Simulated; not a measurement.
# λ, α²F and ρ(T) of HfTe2 (P-3m1), part 3 of 4

Question: is the lattice of HfTe2 (P-3m1) stable, and if so, what are its coupling constant and resistivity?

DFT PBEsol, scalar-relativistic, plane waves, PAW.

So far, coupling constant λ: step 6 (electron–phonon run: q 2×2×1, k 6×6×3, scattering 8×8×8) 0.374. Also resistivity at 300 K (μΩ cm): step 6 94.8. The relaxed cell has a = 3.880, c = 6.587 Å (conventional setting).

## 7. Electron–phonon run: q 3×3×1, k 6×6×3, scattering 12×12×8

The next rung changes the q mesh, which sets the reach of the force constants and couplings; the scattering mesh, which samples the Fermi surface.

File input.yaml:

```yaml
crystal:
  lattice:
    - [3.8797930963, 0.0, 0.0]
    - [-1.9398965482, 3.3599993828, 0.0]
    - [0.0, 0.0, 6.5866168097]
  atoms:
    - { symbol: Hf, position: [0.0, 0.0, 0.0] }
    - { symbol: Te, position: [0.3333333333, 0.6666666667, 0.2701097404] }
    - { symbol: Te, position: [0.6666666667, 0.3333333333, 0.7298902596] }
kpoints:
  mp_grid: { grid: [6, 6, 3] }
hamiltonian:
  xc: pbesol
scf:
  occupations: { method: methfessel_paxton, width: 0.2 }
output:
  eigenvalues: true
phonons:
  method: dfpt
  qmesh: [3, 3, 1]
  temperatures: { t_max: 1000, t_step: 50 }
  qpath:
    path:
      - [[0.0, 0.0, 0.0], [0.5, 0.0, 0.0], [0.33333333, 0.33333333, 0.0], [0.0, 0.0, 0.0], [0.0, 0.0, 0.5], [0.5, 0.0, 0.5], [0.33333333, 0.33333333, 0.5], [0.0, 0.0, 0.5]]
      - [[0.5, 0.0, 0.5], [0.5, 0.0, 0.0]]
      - [[0.33333333, 0.33333333, 0.5], [0.33333333, 0.33333333, 0.0]]
    npoints: 10
  electrical_resistivity:
    mesh: [12, 12, 8]
    temperatures: [20.0, 50.0, 77.0, 100.0, 150.0, 200.0, 300.0, 400.0, 600.0, 800.0]
  superconductivity: { mesh: [12, 12, 8] }
```

Started as:

```sh
> dft run input.yaml --threads 4 --pin off --max-ram 10240MiB --backend cpu --events-out ev --progress --plain --runs-dir out
```

Numbers of over 12 decimals in the logs are rounded to 6 here.

The program printed:

```text
[...]
Crystal: 3 atoms, lattice volume = 85.864 Å³
Basis set: ecut = 420 eV, 1691 PW (Γ), exchange–correlation on 54×54×90 points (8 copies of the dense FFT grid, shifted against one another)
Bands: 35, of which v1, the nominal top of the filled ones, is band 29 counted from 1 (28 counted from 0)
Symmetry: 12 space group operations
k-points: 17 of 108
[...]
gaps at the Fermi level over the full bandwidth under μ* = 0.1, 0.044 K: 0.011 to 0.044 meV
  not converged in the mesh (λ): between neighbouring meshes, the two finest first, λ moves by 19.04 % and the anisotropic transition temperature over the full bandwidth at μ* = 0.13 by nothing (neither mesh has one); converged means that the two finest part by at most 2.00 % and 5.00 %
  vibrations of 9 cells: unjudged by the run; compare a larger repeat
[...]
[key lines of the parts left out:]
SCF converged after 10 iterations
Free energy (F): -29403.464226 eV
Fermi energy:    11.922094 eV
```

The job ended after 2.1 min (4 threads of Arm Neoverse V1, shared host; peak memory 0.95 GiB; 7.8 min of CPU time).

This step gave:

```
zero point energy                    : 0.06059 eV/cell
Debye temperature (second moment)    : 214 K
resistivity at 300 K                 : 67.4 μΩ cm, mean of the axes
coupling constant λ                  : 0.3128
density of states at the Fermi level : 0.5356 states/eV a spin and cell
log mean phonon energy ħω_log        : 11.95 meV
transport coupling constant λ_tr     : 0.4319, 0.4319, 0.3072 (xx, yy, zz)
Drude plasma energy                  : 2.786, 2.786, 1.902 eV (xx, yy, zz)
resistivity times mean free path     : 37.29, 37.29, 66.27 × 10⁻¹⁶ Ω m² (xx, yy, zz)
second-moment phonon energy ħω₂      : 13.37 meV
```

By its own test the run is not converged in the mesh. λ = 0.313 and 67.4 μΩ cm at 300 K, against 0.374 and 94.8 in the run with q 2×2×1, k 6×6×3, scattering 8×8×8 (-16.3 % and -28.9 %). The run's own test puts 82 % between its two finest meshes on the component of the resistivity at 300 K that moves most, more than that change. By the run's own test λ moves by 19 % between its two finest scattering meshes.

## 8. Resistivity, another input

The zone centre alone is the cheapest phonon mesh there is.

input.yaml, the sections that differ from step 7:

```yaml
kpoints:
  mp_grid: { grid: [6, 6, 6] }
scf:
  occupations: { method: methfessel_paxton, width: 0.2 }
  max_iter: 50
phonons:
  method: dfpt
  qmesh: [1, 1, 1]
  temperatures: { t_max: 1000, t_step: 50 }
  qpath:
    path:
      - [[0.0, 0.0, 0.0], [0.5, 0.0, 0.0], [0.33333333, 0.33333333, 0.0], [0.0, 0.0, 0.0], [0.0, 0.0, 0.5], [0.5, 0.0, 0.5], [0.33333333, 0.33333333, 0.5], [0.0, 0.0, 0.5]]
      - [[0.5, 0.0, 0.5], [0.5, 0.0, 0.0]]
      - [[0.33333333, 0.33333333, 0.5], [0.33333333, 0.33333333, 0.0]]
    npoints: 10
  electrical_resistivity:
    mesh: [8, 8, 8]
    temperatures: [20.0, 50.0, 77.0, 100.0, 150.0, 200.0, 300.0, 400.0, 600.0, 800.0]
  electron_occupations: "off"
# crystal, hamiltonian, output: as in step 7
```

The program printed:

```text
[...]
Crystal: 3 atoms, lattice volume = 85.864 Å³
Basis set: ecut = 420 eV, 1691 PW (Γ), exchange–correlation on 54×54×90 points (8 copies of the dense FFT grid, shifted against one another)
Bands: 35, of which v1, the nominal top of the filled ones, is band 29 counted from 1 (28 counted from 0)
Symmetry: 12 space group operations
k-points: 68 of 216 (irreducible under 2 space group operations, time reversal used)
[...]
SCF iter   1: F=—  HF=-29403.472071 eV  |F-HF|=—  |Δ(HF+E_count)|=         —  Δρ=2.67e-3  dr2=8.77e-3  ethr=1.77e-3  ⟨swp⟩=5.7  Hψ=8812  notcnv=0
[...]
SCF iter  10: F=-29403.469629 eV  HF=-29403.469629 eV  |F-HF|=1.09e-11  |Δ(HF+E_count)|=  1.46e-11  S|Δr|=    0.00e0  Δρ=4.03e-8  dr2=1.42e-12  ethr=1.00e-12  ⟨swp⟩=10.2  Hψ=11706  notcnv=0
SCF 1 converged in 10 iterations: F = -29403.469629 eV  dr2 = 1.42e-12
[...]
DFPT response loops at Γ: preconditioner auto → Kerker (q_TF=auto, 2.556 Å⁻¹) (partly filled bands, converged f_vac=0.025); β = 1.00, the filter's whole step (`scf.mixing.beta` (0.50) is not read by the response loops under this deck's `scf.mixing.preconditioner`; to damp them name `kerker` or `kerker_dos`, under which they read `scf.mixing.beta`, and type it under 1.00, their step now; both keys bind the ground state too); Broyden in place of MSR1
k-points: 34 of 216
SCF iter   1: F=—  HF=-29403.472073 eV  |F-HF|=—  |Δ(HF+E_count)|=         —  Δρ=2.67e-3  dr2=8.77e-3  ethr=1.77e-3  ⟨swp⟩=5.7  Hψ=4421  notcnv=0
[...]
SCF iter  10: F=-29403.469629 eV  HF=-29403.469629 eV  |F-HF|=7.28e-12  |Δ(HF+E_count)|=  7.28e-12  S|Δr|=    0.00e0  Δρ=4.06e-8  dr2=1.42e-12  ethr=1.00e-12  ⟨swp⟩=3.0  Hψ=2851  notcnv=0
SCF 2 converged in 10 iterations: F = -29403.469629 eV  dr2 = 1.42e-12
[...]
SCF converged after 10 iterations
[...]
Free energy (F): -29403.469629 eV
[...]
Internal energy: -29403.468244 eV  (E = F + TS)
E sigma→0 (E₀):  -29403.469283 eV
Entropy (-TS):   -0.001386 eV (-0.462 meV/atom)
Fermi energy:    11.916517 eV
Step filling:    the computed levels leave a gap of 0.0000 eV = 0.0 smearing widths at the electron count; against every level under it full and every level over it empty, smearing changes F+E_penalty+E_count by -1.166 meV and its σ→0 estimate by -0.820 meV
[...]
--- Band table (eV; the first three rows and the last of 68) ---
  k-point 0: bands = [... 25 lower, 9.9330, 12.2799, 12.5902, 12.5902, 12.6630, 12.9808, 12.9808, 15.8460, ... 2 higher]
  k-point 1: bands = [... 25 lower, 9.9556, 11.3465, 12.4990, 12.4990, 12.9732, 12.9732, 13.1388, 16.0088, ... 2 higher]
  k-point 2: bands = [... 25 lower, 10.0035, 10.0759, 12.3284, 12.3284, 12.9563, 12.9563, 13.3800, 16.3519, ... 2 higher]
  k-point 67: bands = [... 25 lower, 8.8859, 9.3610, 9.5663, 10.0257, 13.2439, 14.0082, 14.6920, 15.4980, ... 2 higher]
--- Phonons (Γ-DFPT): 4 representative perturbations + reference, on 68 of 216 k-points (Σ response iterations 20) ---
  k mesh reduced under 2 symmetry operations, with k and −k counted as one. Each operation leaves every solved perturbation unchanged. A smaller set is not used because it would not reduce the number of displacements times k-points to solve
  ASR residual: 1.470e-5 → 0.000e0 eV/Å²; symmetrization residual: 1.399e-6 eV/Å²
  ASR residual per site (eV/Å²): 1.47e-5 1.43e-5 1.43e-5
  Γ frequencies (cm⁻¹): 0.00 0.00 0.00 102.96 102.96 109.52 109.52 148.49 181.59
--- Phonons (arbitrary-q DFPT): 1 irreducible q on the 1×1×1 mesh ---
[...]
interpolated dispersion: 93 rows × 9 modes
[...]
--- Electrical resistivity: potentials and phonons of a 1×1×1 supercell ---
[...]
at the Fermi level of each mesh (of a tensor a third of its trace):
[...]
8×8×8                     0.5893              2.1737    0.3373    0.4393          11.736
          4×4×4                    21.4570              1.7317    3.0474    9.9690          12.475
  resistivity on the deck's mesh, µΩ·cm:
[...]
20.00     2.9977e-1              no     3.1290e-1     3.1290e-1     2.7351e-1       6.2387e-1         3.2477e-1
     50.00      8.0543e0              no      9.0938e0      9.0938e0      5.9754e0        1.1537e1          7.9119e0
     77.00      1.9189e1              no      2.1353e1      2.1353e1      1.4862e1        2.4063e1          1.8648e1
    100.00      2.8203e1              no      3.1065e1      3.1065e1      2.2480e1        3.3865e1          2.7330e1
    150.00      4.5590e1              no      4.9625e1      4.9625e1      3.7519e1        5.2573e1          4.4057e1
    200.00      6.0518e1              no      6.5428e1      6.5428e1      5.0699e1        6.9051e1          5.8377e1
    300.00      8.7462e1              no      9.3467e1      9.3467e1      7.5453e1        9.8593e1          8.4141e1
    400.00      1.1204e2              no      1.1841e2      1.1841e2      9.9300e1        1.2546e2          1.0751e2
    600.00      1.5462e2              no      1.6033e2      1.6033e2      1.4319e2        1.7339e2          1.4769e2
    800.00      1.9009e2              no      1.9434e2      1.9434e2      1.8158e2        2.1496e2          1.8072e2
[...]
vibrations of 1 cell: unjudged by the run; compare a larger repeat
[...]
```

It took 59 s on 4 threads; peak memory 0.99 GiB.

The run finished. A setting was moved off its sound value on purpose, so it serves as a test and not as the result.

The fault put into the input: one q point (q = [1, 1, 1], k = [6, 6, 6] and f = [8, 8, 8]).

The input has one q point; the first mend is to solve a q mesh of several points.

## 9. Coupling and resistivity: mass of Te set to 114.84 u

In the harmonic theory a mass change moves the frequencies and leaves λ of an element unchanged.

input.yaml: that of step 8 with these lines changed.

```diff
@@ -10,3 +10,3 @@
 kpoints:
-  mp_grid: { grid: [6, 6, 6] }
+  mp_grid: { grid: [6, 6, 3] }
 hamiltonian:
@@ -15,3 +15,2 @@
   occupations: { method: methfessel_paxton, width: 0.2 }
-  max_iter: 50
 output:
@@ -20,3 +19,3 @@
   method: dfpt
-  qmesh: [1, 1, 1]
+  qmesh: [2, 2, 1]
   temperatures: { t_max: 1000, t_step: 50 }
@@ -31,2 +30,4 @@
     temperatures: [20.0, 50.0, 77.0, 100.0, 150.0, 200.0, 300.0, 400.0, 600.0, 800.0]
+  superconductivity: { mesh: [8, 8, 8], eliashberg_equations: false }
   electron_occupations: "off"
+  masses: [{ species: Te, mass: 114.84 }]
```

The program printed:

```text
[...]
Crystal: 3 atoms, lattice volume = 85.864 Å³
Basis set: ecut = 420 eV, 1691 PW (Γ), exchange–correlation on 54×54×90 points (8 copies of the dense FFT grid, shifted against one another)
Bands: 35, of which v1, the nominal top of the filled ones, is band 29 counted from 1 (28 counted from 0)
Symmetry: 12 space group operations
k-points: 17 of 108
[...]
SCF iter   1: F=—  HF=-29403.467008 eV  |F-HF|=—  |Δ(HF+E_count)|=         —  Δρ=2.83e-3  dr2=1.09e-2  ethr=1.77e-3  ⟨swp⟩=5.8  Hψ=2218  notcnv=0
[...]
SCF iter  10: F=-29403.464226 eV  HF=-29403.464226 eV  |F-HF|=3.64e-12  |Δ(HF+E_count)|=  3.64e-12  S|Δr|=    0.00e0  Δρ=2.91e-8  dr2=5.45e-13  ethr=1.00e-12  ⟨swp⟩=9.8  Hψ=2874  notcnv=0
SCF 1 converged in 10 iterations: F = -29403.464226 eV  dr2 = 5.45e-13
[...]
SCF iter   1: F=—  HF=-29403.467008 eV  |F-HF|=—  |Δ(HF+E_count)|=         —  Δρ=2.83e-3  dr2=1.09e-2  ethr=1.77e-3  ⟨swp⟩=5.8  Hψ=2218  notcnv=0
[...]
SCF iter  10: F=-29403.464226 eV  HF=-29403.464226 eV  |F-HF|=3.64e-12  |Δ(HF+E_count)|=  3.64e-12  S|Δr|=    0.00e0  Δρ=2.91e-8  dr2=5.55e-13  ethr=1.00e-12  ⟨swp⟩=3.0  Hψ=1404  notcnv=0
SCF 2 converged in 10 iterations: F = -29403.464226 eV  dr2 = 5.55e-13
[...]
SCF converged after 10 iterations
[...]
Free energy (F): -29403.464226 eV
[...]
Internal energy: -29403.461071 eV  (E = F + TS)
E sigma→0 (E₀):  -29403.463437 eV
Entropy (-TS):   -0.003155 eV (-1.052 meV/atom)
Fermi energy:    11.922094 eV
[...]
--- Band table (eV; the first three rows and the last of 17) ---
  k-point 0: bands = [... 25 lower, 9.9348, 12.2772, 12.5900, 12.5900, 12.6654, 12.9850, 12.9850, 15.8473, ... 2 higher]
  k-point 1: bands = [... 25 lower, 10.0054, 10.0741, 12.3279, 12.3279, 12.9604, 12.9604, 13.3819, 16.3536, ... 2 higher]
  k-point 2: bands = [... 25 lower, 10.0080, 10.3777, 11.5653, 11.8316, 12.5538, 13.5367, 13.8097, 15.7700, ... 2 higher]
  k-point 16: bands = [... 25 lower, 7.8998, 9.0560, 9.8545, 9.8545, 13.6939, 13.8705, 13.8705, 16.4286, ... 2 higher]
[...]
ASR residual: 1.792e-5 → 0.000e0 eV/Å²; symmetrization residual: 3.449e-7 eV/Å²
  ASR residual per site (eV/Å²): 1.79e-5 1.45e-5 1.45e-5
  Γ frequencies (cm⁻¹): 0.00 0.00 0.00 108.11 108.11 113.19 113.19 156.88 186.06
--- Phonons (arbitrary-q DFPT): 2 irreducible q on the 2×2×1 mesh ---
[...]
interpolated dispersion: 93 rows × 9 modes
[...]
--- Electrical resistivity: potentials and phonons of a 2×2×1 supercell ---
[...]
at the Fermi level of each mesh (of a tensor a third of its trace):
[...]
8×8×8                     0.5877              2.1686    0.3739    0.4826          11.435
          4×4×4                    20.8068              1.7287    2.1801   11.5183          15.722
  resistivity on the deck's mesh, µΩ·cm:
[...]
20.00     4.9136e-1              no     5.2064e-1     5.2064e-1     4.3280e-1       9.2100e-1         4.9703e-1
     50.00      9.8873e0              no      1.0887e1      1.0887e1      7.8877e0        1.3292e1          9.4195e0
     77.00      2.2000e1              no      2.4016e1      2.4016e1      1.7967e1        2.7003e1          2.0969e1
    100.00      3.1779e1              no      3.4486e1      3.4486e1      2.6367e1        3.7774e1          3.0281e1
    150.00      5.0537e1              no      5.4496e1      5.4496e1      4.2621e1        5.8288e1          4.8085e1
    200.00      6.6468e1              no      7.1410e1      7.1410e1      5.6584e1        7.6232e1          6.3130e1
    300.00      9.4808e1              no      1.0098e2      1.0098e2      8.2461e1        1.0811e2          8.9805e1
    400.00      1.2002e2              no      1.2671e2      1.2671e2      1.0663e2        1.3683e2          1.1345e2
    600.00      1.6312e2              no      1.6924e2      1.6924e2      1.5088e2        1.8746e2          1.5375e2
    800.00      1.9830e2              no      2.0285e2      2.0285e2      1.8921e2        2.3080e2          1.8646e2
[...]
vibrations of 4 cells: unjudged by the run; compare a larger repeat
[...]
--- Superconductivity: potentials and phonons of a 2×2×1 supercell ---
[...]
mesh         λ    ħω_log (meV)  μ* declared at (meV)
          8×8×8    0.3739          11.435               12.659
          4×4×4    2.1801          15.722               16.411
  λ by the species' shares of the modes' patterns: Hf 0.1259, Te 0.2480
[...]
0.08      0.617         0.626             -             -             -             -              -
      0.10      0.370         0.375             -             -             -             -              -
      0.12      0.199         0.201             -             -             -             -              -
      0.13      0.138         0.140             -             -             -             -              -
      0.14      0.092         0.093             -             -             -             -              -
      0.16      0.034         0.035             -             -             -             -              -
      0.20      0.002         0.002             -             -             -             -              -
[...]
vibrations of 4 cells: unjudged by the run; compare a larger repeat
[...]
```

Wall time 62 s (4 threads); peak memory 0.91 GiB.

This step gave:

* zero point energy: 0.06173 eV/cell
* highest frequency, solved or plainly interpolated: 198.5 cm⁻¹
* Debye temperature (second moment): 217 K
* resistivity at 300 K: 94.81 μΩ cm, mean of the axes
* coupling constant λ: 0.3739
* density of states at the Fermi level: 0.5877 states/eV a spin and cell
* log mean phonon energy ħω_log: 11.43 meV
* transport coupling constant λ_tr: 0.5511, 0.5511, 0.3456 (xx, yy, zz)
* Drude plasma energy: 2.234, 2.234, 2.032 eV (xx, yy, zz)
* resistivity times mean free path: 47.78, 47.78, 55.46 × 10⁻¹⁶ Ω m² (xx, yy, zz)
* second-moment phonon energy ħω₂: 12.66 meV

Phonon-limited, linearised Boltzmann equation on a 8x8x8 mesh. Resistivity against temperature; values in μΩ cm:

```tsv
temperature (K)	along x	along z
20	0.521	0.433
50	10.9	7.89
77	24.0	18.0
100	34.5	26.4
150	54.5	42.6
200	71.4	56.6
300	101	82.5
400	127	107
600	169	151
800	203	189
```

By its own test the run is not converged in the mesh. λ = 0.374 and 94.8 μΩ cm at 300 K, against 0.374 and 94.8 in the run with q 2×2×1, k 6×6×3, scattering 8×8×8 (+0.0 % and +0.0 %). By the run's own test λ moves by 483 % between its two finest scattering meshes.

(Continued in part 4 of 4.)

[Logs are printed without paths, hosts, clocks, repeated set-up lines and the standing remarks that a program may print on its own settings, such as how far it seeks lower states.]

[Hosts, paths, dates, database ids (printed as entryN), source tags and the programs' standing remarks are cut or masked in the printed files.]
